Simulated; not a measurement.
# The hydrogen interstitial H_i (bond centre, by F) in NaAsF6 (R-3) at charge 0, part 2 of 2

Aim: the structure, spin and electronic states of H_i (bond centre, by F) in NaAsF6 (R-3) with charge 0. The model is a cell of 64 host atoms with 1 H put in.

Plane-wave PAW DFT, PBEsol; relaxation and single points of a defect supercell.

So far. Step 2 (Geometry, PBEsol): Among the bonds that opened: F12–As58 1.75 to 2.76 Å.

### Step 3. Single point on the relaxed structure

Level of this step: plane-wave PAW DFT, PBEsol; single point of a neutral defect supercell on the structure relaxed with PBEsol.

Defect states can disperse in a cell of this size, so the energy is taken again at a 2×2×2 shifted mesh, on the relaxed structure. This run also reports how far each state near the gap is spread, and the spin density at the nuclei.

The sampling is now a 2×2×2 shifted mesh.

Input file q0_M1.point/input.yaml:

```yaml
crystal:
  checkpoint: "../q0_M1.relax.run"
  host: checkpoint
basis:
  ecutwfc: 420
  xc_grid: 2
hamiltonian:
  xc: pbesol
kpoints:
  mp_grid: { grid: [2, 2, 2], shift: [0.5, 0.5, 0.5] }
magnetization:
  spin_polarized: true
  initial_magnetization: 1
  spin_locking: { lock_magnetization: hard }
scf:
  occupations: { method: fermi_dirac, width: 0.01 }
  max_iter: 80
output:
  forces: true
  eigenvalues: true
  charged_corrections:
    epsilon: 1.84
    static_epsilon: [3.75, 3.75, 3.97]
    defect_position: [0.480982, 0.412967, 0.552497]
  eigenstates: { localisation: true }
  populations: true
  efg: {}
  band_densities: [{ bands: [v1, v1] }, { bands: [c1, c1] }]
  write_density: true
  write_potential: true
  volumetric_format: npy
  elf: true
checkpoint:
  read: "../q0_M1.relax.run"
  write: "../q0_M1.point.run"
  compress: false
  write_wavefunctions: false
  write_every: 100000
```

Command:

```bash
> dft run input.yaml --threads 4 --pin off --max-ram 7536MiB --backend cpu --events-out ev --progress --plain --runs-dir out
```

Numbers of over 12 decimals in the logs are rounded to 6 here.

What it wrote:

```text
[...]
crystal.checkpoint: the structure is that of <dir>, a `relax` run, at its step 25: its result, under pbesol at a charge of 0 e; 65 atoms read, 0 with a starting moment; crystal.structure_sha256 for this input is
[...]
Crystal: 65 atoms, lattice volume = 948.449 Å³
Basis set: ecut = 420 eV, 18487 PW (Γ), exchange–correlation on 160×160×160 points (8 copies of the dense FFT grid, shifted against one another)
Bands: 330, of which v1, the nominal top of the filled ones, is band 265 counted from 1 (264 counted from 0)
Symmetry: 1 space group operations
[...]
k-points: 4 of 8 (time reversal used)
[...]
Starting moments: Σ|m| = 1 μB on 65 of 65 sites; this step starts from the density that it was given
[...]
SCF iter   5: F=-88766.897310 eV  HF=-88766.897310 eV  |F-HF|=3.11e-8  |Δ(HF+E_count)|=   2.94e-8  Δρ=1.35e-6 (↑1.29e-6 ↓1.35e-6)  dr2=5.13e-8  dr2_m=5.42e-10  M=1.000 μB ∫|m|=1.087 μB  ethr=1.89e-11  ⟨swp⟩=9.0  Hψ=15132  notcnv=0
SCF 1 converged in 5 iterations: F = -88766.897310 eV  dr2 = 5.13e-8
[...]
SCF converged after 5 iterations
Magnetization: 1.0000 μB (265.0000 up, 264.0000 down)
Absolute magnetization: 1.0614 μB (∫|ρ↑−ρ↓|, with the PAW one-centre terms)
[...]
Per-site moments (μB) at R_I (Å): [(3.702620805464256e-6, 0.945778), (6.323661952639271e-6, 0.720767), (3.327509115067389e-5, 0.721515), [... 62 left out ...]
Free energy (F): -88766.897310 eV
[...]
Internal energy: -88766.897310 eV  (E = F + TS)
E sigma→0 (E₀):  -88766.897310 eV
Fermi energy:    2.328517 (↑ 3.295897, ↓ 0.928468) eV
[...]
--- Forces (eV/Å), atoms counted from 1 ---
  atom   1  Na    -0.00041404     0.00017456     0.00042710
  atom   2  As     0.00151791    -0.00096348     0.00002588
  [... 6 atoms left out ...]
  atom   9  Na     0.00035244     0.00087946    -0.00048168
  [... 2 atoms left out ...]
  atom  12  F      0.00085622    -0.00251613    -0.00087294
  [... 8 atoms left out ...]
  atom  21  F     -0.00922848     0.00358386    -0.00409201
  [... 8 atoms left out ...]
  atom  30  F     -0.00433020    -0.00219155     0.00762084
  [... 4 atoms left out ...]
  atom  35  F      0.00304441     0.00642383    -0.00354676
  [... 11 atoms left out ...]
  atom  47  F      0.00049696     0.00053088     0.00024595
  atom  48  F      0.00709387    -0.00100309     0.00720223
  [... 6 atoms left out ...]
  atom  55  F      0.00068763     0.00330354     0.00268093
  [... 2 atoms left out ...]
  atom  58  As     0.00177916    -0.00662136    -0.00755347
  [... 6 atoms left out ...]
  atom  65  H     -0.00023363    -0.00068358    -0.00162905
  max |Σ_I F_I| component: 2.11e-5 eV/Å
--- PAW observables at the nuclei: V_zz in 10²¹ V/m², potentials from the cell's mean, atoms counted from 1 ---
  [... 16 lines on atoms farther from the defect left out ...]
  atom   9  Na V_zz =    -0.529630   η = 0.8517   by run symmetry: allowed
            electrostatic potential = -974.923550 V   contact ρ = 5875.333087 e/Å³   contact ρ_s (e/Å³): all electrons +0.000793, valence +0.000789
  [... 4 lines on atoms farther from the defect left out ...]
  atom  12  F  V_zz =   +19.717286   η = 0.1004   by run symmetry: allowed
[...]
atom  21  F  V_zz =   +16.819107   η = 0.1095   by run symmetry: allowed
[...]
atom  30  F  V_zz =   +16.803854   η = 0.1132   by run symmetry: allowed
[...]
atom  35  F  V_zz =   +16.765232   η = 0.1005   by run symmetry: allowed
[...]
atom  47  F  V_zz =   +19.801670   η = 0.0127   by run symmetry: allowed
[...]
atom  48  F  V_zz =   +12.379304   η = 0.5969   by run symmetry: allowed
[...]
atom  55  F  V_zz =   +19.238968   η = 0.0482   by run symmetry: allowed
[...]
atom  58  As V_zz =    -5.133997   η = 0.8554   by run symmetry: allowed
[...]
atom  65  H  V_zz =    +2.942343   η = 0.0523   by run symmetry: allowed
[...]
--- Band table (eV; the first three rows and the last of 8) ---
[...]
[... further k-points left out ...]
--- Löwdin populations: 65 sites ---
  site symbol       q [e]    m [muB]
     0     Na      8.1985     0.0000
     1     As     12.7482     0.0000
  [... 6 atoms left out ...]
     8     Na      8.1995     0.0019
  [... 2 atoms left out ...]
    11      F      7.4606     0.0180
  [... 8 atoms left out ...]
    20      F      7.4530     0.1105
  [... 8 atoms left out ...]
    29      F      7.4636     0.1292
  [... 4 atoms left out ...]
    34      F      7.4636     0.1367
  [... 11 atoms left out ...]
    46      F      7.4581     0.0002
    47      F      7.4730     0.1128
  [... 6 atoms left out ...]
    54      F      7.4334     0.0141
  [... 2 atoms left out ...]
    57     As     13.1952     0.4411
  [... 6 atoms left out ...]
    64      H      0.5411    -0.0001
  spilling = 0.004716 (of n_electrons = 529.000000)
--- Band densities, each state counted as filled ---
  window                                       electrons  max residual (eV)  cut levels
  bands: [v1, v1]                    1.000000 + 1.000000             2.8e-4           0
  bands: [c1, c1]                    1.000000 + 1.000000             8.9e-5           0
```

Wall time 2.7 min (4 threads of Intel Xeon Platinum 8175M at 2.50GHz (Skylake/Cascade Lake), shared host); peak memory 5.9 GiB; 9.6 min of CPU time.

Under PBEsol at a 2×2×2 shifted mesh the largest force component on this structure is 0.01 eV/Å.

States next to the filling edge at the first k-point, on the run's own zero (eigenstates.tsv). The participation number counts the atoms that a state is spread over, of 65; bands count from 0.

```csv
spin,band,energy (eV),occupation,participation,largest share on,share
down,258,-1.079,1.00,20.2,F19,0.08
down,259,-1.070,1.00,15.8,F36,0.13
down,260,-1.063,1.00,14.6,F5,0.11
down,261,-1.033,1.00,6.7,F5,0.22
down,262,-1.017,1.00,6.3,F28,0.22
down,263,-0.888,1.00,4.7,F30,0.27
down,264,2.738,0.00,5.2,As58,0.34
down,265,4.676,0.00,46.4,As2,0.06
down,266,5.165,0.00,35.1,As34,0.07
down,267,5.238,0.00,13.2,As2,0.18
down,268,5.269,0.00,25.9,As50,0.12
up,259,-1.072,1.00,15.0,F36,0.14
up,260,-1.063,1.00,14.2,F39,0.11
up,261,-1.034,1.00,6.4,F5,0.22
up,262,-1.021,1.00,8.0,F28,0.20
up,263,-1.000,1.00,8.3,F30,0.19
up,264,1.903,1.00,5.2,As58,0.34
up,265,4.667,0.00,46.4,As2,0.05
up,266,5.163,0.00,35.3,As34,0.07
up,267,5.238,0.00,13.2,As2,0.18
up,268,5.269,0.00,25.9,As50,0.12
up,269,5.293,0.00,19.1,As18,0.15
```

Under PBEsol at the first k-point of a 2×2×2 shifted mesh, the highest filled state is spin up, spread over 5 of 65 atoms, and the lowest empty one, 0.83 eV above it, is spin down, spread over 5 of 65 atoms.

Löwdin populations of the atoms near the centre, and their excess over far atoms of the same element, which can also hold differences between inequivalent host sites (the log counts sites from 0):

```csv
atom,distance from the centre (Å),electrons,excess
As58,1.08,13.195,0.450
H65,1.50,0.541,-
F12,1.69,7.461,0.004
F48,1.70,7.473,0.016
F35,2.04,7.464,0.007
F30,2.14,7.464,0.007
F21,2.43,7.453,-0.004
F55,2.74,7.433,-0.024
```

The largest moments in the atoms' spheres: F35 0.14, As58 0.13, F30 0.13, F21 0.11, F48 0.11, F55 0.02 μB.

Contact couplings A = (2/3) μ0 ge μB gN μN ρs / (2S h), for each element's most abundant magnetic isotope:

```csv
atom,isotope,distance from the centre (Å),contact spin density (e/Å³),A (MHz)
As58,75As,1.08,49.3,5606.1
F30,19F,2.14,0.714,445.5
F35,19F,2.04,0.665,414.3
F48,19F,1.70,0.642,400.3
F21,19F,2.43,0.631,393.3
F55,19F,2.74,0.141,87.9
F12,19F,1.69,0.137,85.3
Na25,23Na,4.38,0.0372,6.5
F19,19F,5.38,0.00770,4.8
Na41,23Na,3.83,0.0270,4.7
```

Spin density in the bc plane at fractional x = 0.481, through the centre, with atoms of F and As within 0.45 Å of it.

Values in e/Å³, 13 rows by 16 columns, each cell a mean:
```
 0.00  0.00  0.00  0.00  0.00  0.00  0.00  0.00  0.00  0.00  0.00  0.00  0.00  0.00  0.00  0.00
 0.00  0.00  0.00  0.00  0.00  0.00  0.00  0.00  0.00  0.00  0.00  0.00  0.00  0.00  0.00  0.00
 0.00  0.00  0.00  0.00  0.00  0.00  0.00  0.00  0.00  0.00  0.00  0.00  0.00  0.00  0.00  0.00
 0.00  0.00  0.00  0.00  0.00  0.00  0.00  0.00  0.00  0.00  0.00  0.00  0.00  0.00  0.00  0.00
 0.00  0.00  0.00  0.02  0.03  0.00  0.01  0.00  0.00  0.00  0.00  0.00  0.00  0.00  0.00  0.00
 0.00  0.00  0.00  0.00  0.01  0.01  0.08  0.15  0.03  0.00  0.00  0.00  0.00  0.00  0.00  0.00
 0.00  0.00  0.00  0.00  0.00  0.00  0.04  0.17 -0.05  0.01  0.00  0.00  0.00  0.00  0.00  0.00
 0.00  0.00  0.00  0.00  0.00  0.00  0.00  0.01  0.03  0.01  0.00  0.00  0.00  0.00  0.00  0.00
 0.00  0.00  0.00  0.00  0.00  0.00  0.00  0.00  0.00  0.00  0.00  0.00  0.00  0.00  0.00  0.00
 0.00  0.00  0.00  0.00  0.00  0.00  0.00  0.00  0.00  0.00  0.00  0.00  0.00  0.00  0.00  0.00
 0.00  0.00  0.00  0.00  0.00  0.00  0.00  0.00  0.00  0.00  0.00  0.00  0.00  0.00  0.00  0.00
 0.00  0.00  0.00  0.00  0.00  0.00  0.00  0.00  0.00  0.00  0.00  0.00  0.00  0.00  0.00  0.00
 0.00  0.00  0.00  0.00  0.00  0.00  0.00  0.00  0.00  0.00  0.00  0.00  0.00  0.00  0.00  0.00
```
Columns run along b (11.3 Å), rows up along c (11.3 Å). Atoms in or near the plane, at fractional coordinates: F at (0.35, 0.10), F at (0.23, 0.63), F at (0.83, 0.11), F at (0.83, 0.60), As at (0.00, 0.01), As at (0.00, 0.50), As at (0.51, 0.00), As at (0.53, 0.49).

Valence density in the bc plane at fractional x = 0.481, through the centre, with atoms of F and As within 0.45 Å of it. It is the smooth field of the valence electrons, not physical close to the nuclei.

Values in e/Å³, 13 rows by 16 columns, each cell a mean:
```
 4  1  1  1  0  0  0  1  7  2  1  1  0  0  0  1
 0  0  0  1  0  0  0  0  0  0  0  1  0  0  0  0
 0  0  0  0  0  0  0  0  0  0  0  0  0  0  0  0
 0  0  0  1  0  0  0  0  0  0  0  0  0  0  0  0
 0  0  0  6  4  0  0  0  0  0  0  0  2  2  0  0
 2  0  0  1  2  0  0  1  2  0  0  0  1  5  1  3
13  1  1  0  0  0  0  3 17  4  0  0  0  0  1  6
 1  1  1  1  0  0  0  0  2  2  0  0  0  0  0  0
 0  0  0  0  0  0  0  0  0  0  0  0  0  0  0  0
 0  0  0  0  0  0  0  0  0  0  0  0  0  0  0  0
 1  0  0  0  0  0  0  0  0  0  0  0  1  1  0  0
 1  0  0  0  1  4  1  1  1  0  0  0  2  6  1  1
10  1  0  0  0  1  1  5 12  1  0  0  0  1  1  6
```
Columns run along b (11.3 Å), rows up along c (11.3 Å). Atoms in or near the plane, at fractional coordinates: F at (0.35, 0.10), F at (0.23, 0.63), F at (0.83, 0.11), F at (0.83, 0.60), As at (0.00, 0.01), As at (0.00, 0.50), As at (0.51, 0.00), As at (0.53, 0.49).

ELF in the bc plane at fractional x = 0.481, through the centre, with atoms of F and As within 0.45 Å of it. It is the smooth field of the valence electrons, not physical close to the nuclei.

Values, 13 rows by 16 columns, each cell a mean:
```
0.26 0.33 0.60 0.63 0.16 0.05 0.08 0.22 0.24 0.34 0.60 0.68 0.22 0.02 0.06 0.20
0.12 0.10 0.31 0.69 0.46 0.03 0.04 0.23 0.21 0.14 0.31 0.72 0.56 0.06 0.05 0.17
0.05 0.02 0.04 0.12 0.14 0.02 0.01 0.05 0.12 0.04 0.02 0.15 0.21 0.03 0.01 0.03
0.10 0.06 0.53 0.57 0.23 0.02 0.02 0.15 0.18 0.03 0.01 0.10 0.19 0.05 0.04 0.16
0.46 0.14 0.46 0.73 0.68 0.21 0.08 0.19 0.51 0.34 0.03 0.33 0.77 0.59 0.15 0.28
0.36 0.18 0.05 0.45 0.74 0.38 0.37 0.56 0.37 0.25 0.04 0.10 0.66 0.74 0.56 0.30
0.19 0.32 0.43 0.28 0.12 0.09 0.24 0.60 0.30 0.29 0.32 0.28 0.12 0.39 0.34 0.25
0.24 0.28 0.63 0.79 0.36 0.01 0.07 0.26 0.34 0.30 0.32 0.57 0.30 0.02 0.03 0.14
0.06 0.05 0.15 0.53 0.43 0.04 0.03 0.23 0.31 0.10 0.06 0.12 0.17 0.02 0.01 0.06
0.06 0.01 0.01 0.03 0.04 0.01 0.01 0.05 0.07 0.05 0.01 0.02 0.06 0.01 0.04 0.14
0.61 0.25 0.01 0.16 0.49 0.31 0.05 0.26 0.42 0.15 0.01 0.28 0.68 0.46 0.10 0.46
0.60 0.50 0.08 0.14 0.72 0.77 0.43 0.26 0.48 0.40 0.06 0.19 0.75 0.72 0.48 0.33
0.24 0.24 0.11 0.05 0.27 0.68 0.59 0.30 0.23 0.24 0.12 0.07 0.24 0.59 0.50 0.27
```
Columns run along b (11.3 Å), rows up along c (11.3 Å). Atoms in or near the plane, at fractional coordinates: F at (0.35, 0.10), F at (0.23, 0.63), F at (0.83, 0.11), F at (0.83, 0.60), As at (0.00, 0.01), As at (0.00, 0.50), As at (0.51, 0.00), As at (0.53, 0.49).

### Step 4. What came out

- charge: 0
- total moment: 1.00 μB, locked in the input
- energy gained in the first finished relaxation of this state as set up: 22.89 eV, from the start as set up
- largest displacement from the places given at the start: 1.50 Å
- neighbours of H65: F 0.98, F 1.53, As 2.44, F 2.53, F 2.70, F 2.89, F 2.95 Å
- highest filled state at the first k-point: spin up, spread over 5 of 65 atoms
- lowest empty state at the first k-point: 0.83 eV above it, spin down, spread over 5 of 65 atoms
- largest moment in an atom's sphere: 0.14 μB on F35; 2 others come within a tenth of that
- largest contact hyperfine coupling: 5606 MHz (75As, As58)

At charge 0 the cell relaxes by 22.89 eV from its start (a figure that depends in part on that start) in its first finished relaxation; after the last one (PBEsol) atoms stand up to 1.50 Å from the places given at the start; at the first k-point the highest filled state is spread over 5 of 65 atoms and the lowest empty one lies 0.83 eV above it. The energy fell by 22.893 eV from the randomly displaced start; against the sites as typed, H65 ends farthest off, by 1.50 Å, once the mean shift is taken out. H65 ends 1.50 Å from where it was put, so the defect's name tells the start alone. Limits: PBEsol makes the gap too small and tends to spread out bound carriers.

[Logs are printed without paths, hosts, clocks, repeated set-up lines and the standing remarks that a program may print on its own settings, such as how far it seeks lower states.]

[Hosts, paths, dates, database ids (printed as entryN), source tags and the programs' standing remarks are cut or masked in the printed files.]

[A defect's name tells the site on which it was built; relaxed atoms can leave that site.]

[For some hosts the program warned that the k-mesh of the response run may be too coarse for force constants and the static dielectric constant; such warnings are not shown here.]
